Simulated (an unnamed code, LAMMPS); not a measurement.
# An extra electron or hole in glassy 50SiO2-43CaO-7P2O5 (mol %) (85 atoms)

Aim: add and remove one electron in glassy 50SiO2-43CaO-7P2O5 (mol %) (85 atoms), with atoms held and relaxed, and read trapping energy and localisation.

Program: the unnamed code. Level of theory: Kohn-Sham DFT, LDA, PAW (set soft_2), plane waves. Results are calculated unless marked as measured.

### 1. The structure

The cell holds 85 atoms: 15 Si, 13 Ca, 4 P and 53 O. Cell: a = 10.504 Å, b = 10.504 Å, c = 10.504 Å, α = 90.0°, β = 90.0°, γ = 90.0°. 85 atoms (15 Si, 13 Ca, 4 P, 53 O) placed at random at 2.63 g/cm³, melted at 4000 K for 10 ps at fixed volume with the Morse and Coulomb pair potential with partial charges (Pedone, Malavasi, Menziani, Cormack and Segre, J. Phys. Chem. B 110, 11780 (2006)). Quenched from 4000 K to 300 K at 30 K/ps and fixed volume, held 10 ps at zero pressure.

What the set-up can't give: The quench rate of 30 K/ps is orders of magnitude faster than experiment, which tends to freeze in extra defects. The starting topology of bonds comes from the classical model, and needn't be the one that DFT or experiment would give. Sampling is at Γ alone, for a cell whose shortest periodic width is 11 Å.

### 2. Single point at the start

The forces at the start show how far the geometry lies from a minimum of this functional.

Input file input.yaml:

```yaml
crystal:
  lattice:
    - [10.50408, 0.0, 0.0]
    - [0.0, 10.50408, 0.0]
    - [0.0, 0.0, 10.50408]
  atoms:
    - { symbol: Si, position: [0.7559, 0.35195, 0.1434] }
    - { symbol: Si, position: [0.79597, 0.31085, 0.85808] }
    - { symbol: Si, position: [0.18185, 0.00443, 0.05316] }
    - { symbol: Si, position: [0.8417, 0.97622, 0.378] }
    - { symbol: Si, position: [0.83667, 0.61662, 0.09046] }
    - { symbol: Si, position: [0.26086, 0.24701, 0.34601] }
    - { symbol: Si, position: [0.36592, 0.98259, 0.41221] }
    - { symbol: Si, position: [0.12579, 0.87952, 0.3289] }
    - { symbol: Si, position: [0.4804, 0.61365, 0.37326] }
    - { symbol: Si, position: [0.38406, 0.36449, 0.92814] }
    - { symbol: Si, position: [0.45708, 0.08363, 0.9665] }
    - { symbol: Si, position: [0.58288, 0.5049, 0.76528] }
    - { symbol: Si, position: [0.06863, 0.59406, 0.28432] }
    - { symbol: Si, position: [0.3155, 0.48901, 0.18138] }
    - { symbol: Si, position: [0.9628, 0.23796, 0.33436] }
    - { symbol: Ca, position: [0.928, 0.10914, 0.66442] }
    - { symbol: Ca, position: [0.26165, 0.95896, 0.7058] }
    - { symbol: Ca, position: [0.62995, 0.81779, 0.8884] }
    - { symbol: Ca, position: [0.57237, 0.8105, 0.16655] }
    - { symbol: Ca, position: [0.20671, 0.66887, 0.58751] }
    - { symbol: Ca, position: [0.59592, 0.79472, 0.56955] }
    - { symbol: Ca, position: [0.55289, 0.13298, 0.67052] }
    - { symbol: Ca, position: [0.09081, 0.50994, 0.8595] }
    - { symbol: Ca, position: [0.95909, 0.44415, 0.59308] }
    - { symbol: Ca, position: [0.81042, 0.62395, 0.38837] }
    - { symbol: Ca, position: [0.58879, 0.1012, 0.29166] }
    - { symbol: Ca, position: [0.81208, 0.97996, 0.06248] }
    - { symbol: Ca, position: [0.0283, 0.28769, 0.01583] }
    - { symbol: P, position: [0.2333, 0.28198, 0.64365] }
    - { symbol: P, position: [0.92063, 0.77577, 0.68114] }
    - { symbol: P, position: [0.61623, 0.3878, 0.49356] }
    - { symbol: P, position: [0.30278, 0.76083, 0.9214] }
    - { symbol: O, position: [0.58371, 0.42863, 0.62903] }
    - { symbol: O, position: [0.23604, 0.64968, 0.97735] }
    - { symbol: O, position: [0.6975, 0.42416, 0.83099] }
    - { symbol: O, position: [0.32093, 0.36345, 0.27822] }
    - { symbol: O, position: [0.75609, 0.1889, 0.7891] }
    - { symbol: O, position: [0.61678, 0.68303, 0.36765] }
    - { symbol: O, position: [0.02206, 0.54179, 0.41629] }
    - { symbol: O, position: [0.59794, 0.64751, 0.74011] }
    - { symbol: O, position: [0.156, 0.16378, 0.67518] }
    - { symbol: O, position: [0.39166, 0.6012, 0.24946] }
    - { symbol: O, position: [0.981, 0.90584, 0.36768] }
    - { symbol: O, position: [0.43355, 0.77015, 0.98225] }
    - { symbol: O, position: [0.16175, 0.94817, 0.19751] }
    - { symbol: O, position: [0.45118, 0.0137, 0.83239] }
    - { symbol: O, position: [0.3013, 0.75442, 0.77659] }
    - { symbol: O, position: [0.73915, 0.50652, 0.13347] }
    - { symbol: O, position: [0.88447, 0.11476, 0.30446] }
    - { symbol: O, position: [0.44504, 0.91386, 0.3015] }
    - { symbol: O, position: [0.45852, 0.47159, 0.84521] }
    - { symbol: O, position: [0.93045, 0.62911, 0.21238] }
    - { symbol: O, position: [0.84534, 0.73814, 0.56812] }
    - { symbol: O, position: [0.74981, 0.43153, 0.47132] }
    - { symbol: O, position: [0.11542, 0.22442, 0.29566] }
    - { symbol: O, position: [0.76042, 0.75016, 0.07238] }
    - { symbol: O, position: [0.57931, 0.02217, 0.04265] }
    - { symbol: O, position: [0.46548, 0.23353, 0.94177] }
    - { symbol: O, position: [0.05341, 0.0689, 0.01687] }
    - { symbol: O, position: [0.20989, 0.88093, 0.95564] }
    - { symbol: O, position: [0.16052, 0.51503, 0.19393] }
    - { symbol: O, position: [0.40474, 0.66811, 0.48471] }
    - { symbol: O, position: [0.8001, 0.29494, 0.01175] }
    - { symbol: O, position: [0.78875, 0.99247, 0.51204] }
    - { symbol: O, position: [0.34288, 0.12574, 0.35456] }
    - { symbol: O, position: [0.00429, 0.66095, 0.71995] }
    - { symbol: O, position: [0.95398, 0.25374, 0.48165] }
    - { symbol: O, position: [0.73393, 0.93192, 0.27578] }
    - { symbol: O, position: [0.65533, 0.29026, 0.21805] }
    - { symbol: O, position: [0.89748, 0.3392, 0.22657] }
    - { symbol: O, position: [0.2239, 0.91848, 0.43097] }
    - { symbol: O, position: [0.93738, 0.34185, 0.8074] }
    - { symbol: O, position: [0.02038, 0.87828, 0.65594] }
    - { symbol: O, position: [0.82454, 0.82269, 0.77944] }
    - { symbol: O, position: [0.52426, 0.46589, 0.41453] }
    - { symbol: O, position: [0.60197, 0.24333, 0.48225] }
    - { symbol: O, position: [0.36497, 0.25989, 0.69073] }
    - { symbol: O, position: [0.43828, 0.97886, 0.54308] }
    - { symbol: O, position: [0.1318, 0.72814, 0.31465] }
    - { symbol: O, position: [0.23981, 0.27662, 0.49565] }
    - { symbol: O, position: [0.32035, 0.06599, 0.04031] }
    - { symbol: O, position: [0.38929, 0.43581, 0.06382] }
    - { symbol: O, position: [0.23658, 0.3377, 0.91824] }
    - { symbol: O, position: [0.92734, 0.56274, 0.98957] }
    - { symbol: O, position: [0.17677, 0.41652, 0.66561] }
kpoints:
  mp_grid: { grid: [1, 1, 1] }
hamiltonian:
  xc: lda
scf:
  occupations: { method: fixed }
output:
  forces: true
```

Started as:

```bash
$ dft run input.yaml --threads 4 --pin off --max-ram 8192MiB --backend cpu --events-out ev --progress --plain --runs-dir out
```

Numbers of over 12 decimals in the logs are rounded to 6 here.

Output:

```text
Engine: dft, aarch64-unknown-linux-gnu
Pseudopotentials: kind: paw
Pseudopotential: Si, paw, valence charge 4, recommended cutoff 420 eV (normal), Si.paw
Pseudopotential: Ca, paw, valence charge 10, recommended cutoff 420 eV (normal), Ca.paw
Pseudopotential: P, paw, valence charge 5, recommended cutoff 420 eV (normal), P.paw
Pseudopotential: O, paw, valence charge 6, recommended cutoff 420 eV (normal), O.paw
[... 3 lines on functional and potentials left out ...]
Crystal: 85 atoms, lattice volume = 1158.975 Å³
Basis set: ecut = 420 eV, 22743 PW (Γ)
Bands: 349, of which v1, the nominal top of the filled ones, is band 264 counted from 1 (263 counted from 0)
Symmetry: 1 space group operations
Space group: P1 (ITA 1), of the structure as read, at distance tolerance 1.1e-4 Å
k-points: 1
[... 13 lines on functional and potentials left out ...]
Initial density: superposition of atomic densities (neutral atoms: chi_scale 0, normalization atom), corrected by the library's trained network
Initial wavefunctions: pseudopotential atomic-orbital guess
Functional: x = slater, c = lda
SCF iter   1: F=—  HF=-64609.519595 eV  |F-HF|=—  |Δ(HF+E_count)|=         —  Δρ=1.38e-2  dr2=2.06e0  ethr=1.77e-3  ⟨swp⟩=10.0  Hψ=1225  notcnv=0  defer=83
preconditioner: auto → Resta (q_TF=auto, 2.393 Å⁻¹)  ε∞=3.3  [insulator: Δε(μ)=2.815 eV  Ē_g=16.235 eV  n_scr=256 (ndim 8)  ℏωp=24.4 eV  f_vac=0.102  ε∞_Penn≈3.3]
SCF iter   2: F=—  HF=-64608.967598 eV  |F-HF|=—  |Δ(HF+E_count)|=   5.52e-1  Δρ=4.51e-3  dr2=1.06e-1  ethr=3.90e-4  ⟨swp⟩=3.0  Hψ=529  notcnv=0  defer=83
SCF iter   3: F=—  HF=-64608.938031 eV  |F-HF|=—  |Δ(HF+E_count)|=   2.96e-2  Δρ=1.91e-3  dr2=3.52e-2  ethr=2.01e-5  ⟨swp⟩=4.0  Hψ=509  notcnv=0  defer=78
automatic band count: iteration 3 solves 344 bands in place of 349: the levels show a gap, and the empty bands left out lie too high to hold charge; the band table lists the bands solved (type scf.n_extra_bands for more)
SCF iter   4: F=—  HF=-64608.932639 eV  |F-HF|=—  |Δ(HF+E_count)|=   5.39e-3  Δρ=1.26e-3  dr2=1.54e-2  ethr=6.66e-6  ⟨swp⟩=3.0  Hψ=443  notcnv=0  defer=78
SCF iter   5: F=—  HF=-64608.928675 eV  |F-HF|=—  |Δ(HF+E_count)|=   3.96e-3  Δρ=3.01e-4  dr2=9.73e-4  ethr=2.92e-6  ⟨swp⟩=2.0  Hψ=430  notcnv=0  defer=78
SCF iter   6: F=—  HF=-64608.928613 eV  |F-HF|=—  |Δ(HF+E_count)|=   6.27e-5  Δρ=1.06e-4  dr2=1.24e-4  ethr=1.84e-7  ⟨swp⟩=2.0  Hψ=431  notcnv=0  defer=78
SCF iter   7: F=—  HF=-64608.928603 eV  |F-HF|=—  |Δ(HF+E_count)|=   9.30e-6  Δρ=3.90e-5  dr2=1.57e-5  ethr=2.36e-8  ⟨swp⟩=2.0  Hψ=501  notcnv=0  defer=78
SCF iter   8: F=—  HF=-64608.930452 eV  |F-HF|=—  |Δ(HF+E_count)|=   1.85e-3  Δρ=1.31e-5  dr2=2.09e-6  ethr=2.97e-9  ⟨swp⟩=3.0  Hψ=550  notcnv=0  defer=78
SCF iter   9: F=—  HF=-64608.930452 eV  |F-HF|=—  |Δ(HF+E_count)|=   2.75e-7  Δρ=6.65e-6  dr2=4.58e-7  ethr=3.95e-10  ⟨swp⟩=3.0  Hψ=513  notcnv=0  defer=78
SCF iter  10: F=-64608.930452 eV  HF=-64608.930452 eV  |F-HF|=1.76e-8  |Δ(HF+E_count)|=   2.80e-9  Δρ=1.86e-6  dr2=4.64e-8  ethr=1.89e-11  ⟨swp⟩=3.0  Hψ=1149  notcnv=0
SCF 1 converged in 10 iterations: F = -64608.930452 eV  dr2 = 4.64e-8
  greatest PAW one-centre occupation: 0.996 electrons in one spin orbital (limit 2), on the Ca atom at site 24 (counted from 0), in its partial waves of l = 0
SCF converged after 10 iterations
Free energy (F): -64608.930452 eV
Harris-Foulkes:  -64608.930452 eV  (|F-HF|=1.76e-8)
Internal energy: -64608.930452 eV  (E = F + TS)
E sigma→0 (E₀):  -64608.930452 eV
Fermi energy:    4.489400 eV
--- Per-component energies (eV) ---
  E_band       = -3248.027699
  E_kinetic    = 13991.240393
  E_local      = -34699.776588  (includes V_loc(G=0)·N_el)
  E_nonlocal   = 4038.998262
  E_hartree    = 12259.760998
  E_xc         = -6710.289821
  E_vxc        = -8159.184597  (∫ρ·V_xc dr)
  E_paw        = -27909.768600  (= ΣΔE_a)
  E_vpaw       = -2938.961387  (= ΣTr[D̂ρ^β])
  E_aug_tail   = 0.137258  (compensation charges beyond the density's cutoff)
  E_ewald      = -25589.784716
  E_core_change = 10.552361  (= ΣΔE_core)
  E_smearing   = -0.000000  (= −TS)
  E_closure    = -0.000000  (closes the sum)
  Σ components = -64608.930452   (vs F -64608.930452, Δ=0.00e0)
--- Forces (eV/Å), atoms counted from 1 ---
  atom   1  Si     3.70153267     3.45001145     1.54044377
  atom   2  Si    -0.40833262     2.78474788    -0.58577395
  atom   3  Si     1.21258365    -2.66956522     0.75640557
  atom   4  Si     1.81043745     1.17544552    -2.77072098
  atom   5  Si     0.56391296    -0.17009345    -0.66002015
  atom   6  Si    -3.25085044     1.97921263     1.91209796
  atom   7  Si    -0.03798802    -1.05002953    -2.51069372
  atom   8  Si    -2.48767406    -0.62327969    -3.16486102
  atom   9  Si     1.34554109    -2.22956191     0.35021658
  atom  10  Si    -0.42010462    -0.02343268     0.20313864
  atom  11  Si    -0.46436431    -0.30852961     0.49863103
  atom  12  Si     0.32483362    -3.00512162    -0.02540022
  atom  13  Si    -1.72679643     0.49317378    -1.25552635
  atom  14  Si    -0.84072744    -1.83448623     0.84541257
[...]
atom  84  O      1.63905455    -1.16031535    -2.48564124
  atom  85  O     -0.92073589     0.51577710     0.36641792
  max |Σ_I F_I| component: 7.18e-5 eV/Å
```

The job ended after 18 s (4 threads of Arm Neoverse N1, shared host; peak memory 1.2 GiB).

In the SCF lines HF is the Harris–Foulkes energy and dr2 the Hartree energy of the density residual, in eV; the loop may stop once dr2 is under the threshold and the program's other checks hold. Hψ counts applications of the Hamiltonian.

The r.m.s. force at the start is 1.3 eV/Å.

### 3. Relaxation

The atoms are relaxed in the fixed cell, aiming at the force tolerance of the input.

Input file input.yaml:

```yaml
crystal:
  lattice:
    - [10.50408, 0.0, 0.0]
    - [0.0, 10.50408, 0.0]
    - [0.0, 0.0, 10.50408]
  atoms:
    [... the 85 atom lines of step 2 ...]
kpoints:
  mp_grid: { grid: [1, 1, 1] }
hamiltonian:
  xc: lda
scf:
  occupations: { method: fixed }
output:
  forces: true
relax:
  f_tol: 0.05
  max_steps: 120
```

Output:

```text
[...]
Crystal: 85 atoms, lattice volume = 1158.975 Å³
Basis set: ecut = 420 eV, 22743 PW (Γ)
Bands: 349, of which v1, the nominal top of the filled ones, is band 264 counted from 1 (263 counted from 0)
Symmetry: 1 space group operations
[...]
k-points: 1
[...]
SCF iter   1: F=—  HF=-64609.519591 eV  |F-HF|=—  |Δ(HF+E_count)|=         —  Δρ=1.38e-2  dr2=2.06e0  ethr=1.77e-3  ⟨swp⟩=10.0  Hψ=1225  notcnv=0  defer=83
[...]
SCF iter   7: F=-64608.930446 eV  HF=-64608.930451 eV  |F-HF|=4.28e-6  |Δ(HF+E_count)|=   7.93e-6  Δρ=3.74e-5  dr2=1.46e-5  ethr=1.18e-8  ⟨swp⟩=3.0  Hψ=1177  notcnv=0
SCF 1 converged in 7 iterations: F = -64608.930446 eV  dr2 = 1.46e-5
[...]
relax step   1: F+E_penalty+E_count = -64608.93044623 eV  Δ(F+E_penalty+E_count) = +0.000e0 eV  max|allowed force component| = 4.120e0 eV/Å  Δτ_max = 0.0000 Å  (7 SCF iters, dr2 threshold 6.25e-5 eV, accepted)
[... from here on, the SCF cycles and remarks between the steps are left out ...]
relax step   2: F+E_penalty+E_count = -64613.07390020 eV  Δ(F+E_penalty+E_count) = -4.143e0 eV  max|allowed force component| = 2.206e0 eV/Å  Δτ_max = 0.1949 Å  (7 SCF iters, dr2 threshold 1.00e-4 eV, accepted)
relax step   3: F+E_penalty+E_count = -64615.08737035 eV  Δ(F+E_penalty+E_count) = -2.013e0 eV  max|allowed force component| = 9.633e-1 eV/Å  Δτ_max = 0.1946 Å  (7 SCF iters, dr2 threshold 1.00e-4 eV, accepted)
relax step   4: F+E_penalty+E_count = -64615.90047461 eV  Δ(F+E_penalty+E_count) = -8.131e-1 eV  max|allowed force component| = 6.422e-1 eV/Å  Δτ_max = 0.2000 Å  (7 SCF iters, dr2 threshold 1.00e-4 eV, accepted)
relax step   5: F+E_penalty+E_count = -64616.38064588 eV  Δ(F+E_penalty+E_count) = -4.802e-1 eV  max|allowed force component| = 4.806e-1 eV/Å  Δτ_max = 0.1951 Å  (7 SCF iters, dr2 threshold 7.87e-5 eV, accepted)
relax step   6: F+E_penalty+E_count = -64616.59057816 eV  Δ(F+E_penalty+E_count) = -2.099e-1 eV  max|allowed force component| = 4.689e-1 eV/Å  Δτ_max = 0.1945 Å  (7 SCF iters, dr2 threshold 1.00e-4 eV, accepted)
relax step   7: F+E_penalty+E_count = -64616.80515690 eV  Δ(F+E_penalty+E_count) = -2.146e-1 eV  max|allowed force component| = 3.085e-1 eV/Å  Δτ_max = 0.2000 Å  (6 SCF iters, dr2 threshold 1.00e-4 eV, accepted)
relax step   8: F+E_penalty+E_count = -64616.98115559 eV  Δ(F+E_penalty+E_count) = -1.760e-1 eV  max|allowed force component| = 3.101e-1 eV/Å  Δτ_max = 0.1964 Å  (7 SCF iters, dr2 threshold 4.12e-5 eV, accepted)
relax step   9: F+E_penalty+E_count = -64617.09149616 eV  Δ(F+E_penalty+E_count) = -1.103e-1 eV  max|allowed force component| = 4.251e-1 eV/Å  Δτ_max = 0.1955 Å  (7 SCF iters, dr2 threshold 4.16e-5 eV, accepted)
relax step  10: F+E_penalty+E_count = -64617.18814880 eV  Δ(F+E_penalty+E_count) = -9.665e-2 eV  max|allowed force component| = 3.020e-1 eV/Å  Δτ_max = 0.1973 Å  (6 SCF iters, dr2 threshold 1.00e-4 eV, accepted)
relax step  11: F+E_penalty+E_count = -64617.29981064 eV  Δ(F+E_penalty+E_count) = -1.117e-1 eV  max|allowed force component| = 1.247e-1 eV/Å  Δτ_max = 0.2000 Å  (7 SCF iters, dr2 threshold 4.60e-5 eV, accepted)
relax step  12: F+E_penalty+E_count = -64617.30059927 eV  Δ(F+E_penalty+E_count) = -7.886e-4 eV  max|allowed force component| = 2.290e-1 eV/Å  Δτ_max = 0.1250 Å  (7 SCF iters, dr2 threshold 2.65e-6 eV, accepted)
relax step  13: F+E_penalty+E_count = -64617.32491726 eV  Δ(F+E_penalty+E_count) = -2.432e-2 eV  max|allowed force component| = 1.415e-1 eV/Å  Δτ_max = 0.2000 Å  (7 SCF iters, dr2 threshold 8.94e-6 eV, accepted)
relax step  14: F+E_penalty+E_count = -64617.33763418 eV  Δ(F+E_penalty+E_count) = -1.272e-2 eV  max|allowed force component| = 1.427e-1 eV/Å  Δτ_max = 0.0443 Å  (7 SCF iters, dr2 threshold 7.65e-6 eV, accepted)
relax step  15: F+E_penalty+E_count = -64617.32137569 eV  Δ(F+E_penalty+E_count) = +1.626e-2 eV  max|allowed force component| = 5.110e-1 eV/Å  Δτ_max = 0.0979 Å  (7 SCF iters, dr2 threshold 7.78e-6 eV, rejected (line search))
relax step  16: F+E_penalty+E_count = -64617.35073670 eV  Δ(F+E_penalty+E_count) = -1.310e-2 eV  max|allowed force component| = 6.643e-2 eV/Å  Δτ_max = 0.0409 Å  (9 SCF iters, accepted)
relax step  17: F+E_penalty+E_count = -64617.35863922 eV  Δ(F+E_penalty+E_count) = -7.903e-3 eV  max|allowed force component| = 9.164e-2 eV/Å  Δτ_max = 0.1000 Å  (9 SCF iters, accepted)
relax step  18: F+E_penalty+E_count = -64617.36132618 eV  Δ(F+E_penalty+E_count) = -2.687e-3 eV  max|allowed force component| = 2.970e-2 eV/Å  Δτ_max = 0.0337 Å  (8 SCF iters, accepted)
SCF converged after 8 iterations
Free energy (F): -64617.361326 eV
[...]
Internal energy: -64617.361326 eV  (E = F + TS)
E sigma→0 (E₀):  -64617.361326 eV
Fermi energy:    4.056342 eV
[...]
Σ components = -64617.361326   (vs F -64617.361326, Δ=0.00e0)
--- Forces (eV/Å), atoms counted from 1 ---
  atom   1  Si     0.01260774    -0.00524713     0.00674431
  atom   2  Si    -0.00429452     0.00942104     0.01286553
  atom   3  Si     0.00039723     0.00768982    -0.00027109
  atom   4  Si     0.00162138     0.02047024    -0.00776030
[...]
atom  85  O      0.00902178    -0.01919045    -0.00775158
  max |Σ_I F_I| component: 5.46e-5 eV/Å
--- Relaxed structure (18 steps of the walk, 17 accepted, 0 SCFs on fresh bases) ---
  F+E_penalty+E_count = -64617.36132618 eV   max|allowed force component| = 2.970e-2 eV/Å
  atoms:
    - { symbol: Si, position: [0.792347, 0.342512, 0.144780] }
    - { symbol: Si, position: [0.800333, 0.310426, 0.844151] }
    - { symbol: Si, position: [0.186725, -0.00135199, 0.059326] }
    - { symbol: Si, position: [0.845143, 0.969648, 0.348833] }
[...]
- { symbol: O, position: [0.157490, 0.405594, 0.673815] }
```

Wall time 4.2 min (4 threads); peak memory 1.2 GiB; 16 min of CPU time.

The relaxation converged after 18 steps, 8.43 eV below its start, with a largest force component of 0.030 eV/Å.

(Part 1 of 4 ends here.)

[Logs are printed without paths, hosts, clocks, repeated set-up lines and the standing remarks that a program may print on its own settings, such as how far it seeks lower states.]

[Hosts, paths, dates, database ids (printed as entryN), source tags and the programs' standing remarks are cut or masked in the printed files.]
